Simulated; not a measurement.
# Direct or indirect: SrBiClO2 sheet (P4mm)

```
CELL_PARAMETERS angstrom
5.65677 0.00000 0.00000
8.48516 2.82839 0.00000
0.00000 0.00000 32.05420
ATOMIC_POSITIONS crystal
Bi 0.00000 0.00000 0.25414
Sr 0.50000 0.00000 0.33267
Cl 0.00000 0.00000 0.37025
O 0.50000 0.50000 0.28307
O 0.00000 0.50000 0.28307
```

Method: PBE, independent particles, without spin-orbit coupling, line width 0.1 eV (Gaussian). The band structure gives a fundamental gap of 1.03 eV. The spectrum of vertical transitions near the edge:

```tsv
E (eV)	absorbance (%), E ∥ xy
0.54	0.00
0.66	0.00
0.78	0.00
0.90	0.00
1.02	0.00
1.14	0.00
1.26	0.00
1.38	0.00
1.50	0.08
1.62	0.31
1.74	0.73
1.86	0.96
1.98	0.91
2.10	0.84
2.22	0.79
2.34	0.77
2.46	0.77
2.58	0.73
2.70	0.70
2.82	0.66
2.94	0.63
```

(1) Is the gap direct or indirect, and about where do vertical transitions set in?

## Answers

(1) Indirect, by the band path, whose least direct gap is 1.53 eV. The curves fit this: they stay near zero above 1.03 eV and rise only from about 1.5 eV, though a forbidden direct transition would look alike. Lines are broadened by 0.1 eV, which spreads the edge, and phonons, which would give weak absorption from the fundamental gap up, are left out.

Cells made by substitution are models, which may or may not match a known phase.

Measured cost of the runs behind these results (PBE, SrBiClO2, 5 atoms, k-mesh 15×15×1, cutoff 420 eV), all on 4 threads of AMD EPYC 9R45 (Zen 5), shared host:

| run | dense mesh | wall time |
| --- | --- | --- |
| cell relaxation | – | 34 s |
| SCF and bands | – | 14 s |
| SCF and optical response | 20×20×1 | 2.7 min |

[Logs are printed without paths, hosts, clocks, repeated set-up lines and the standing remarks that a program may print on its own settings, such as how far it seeks lower states.]
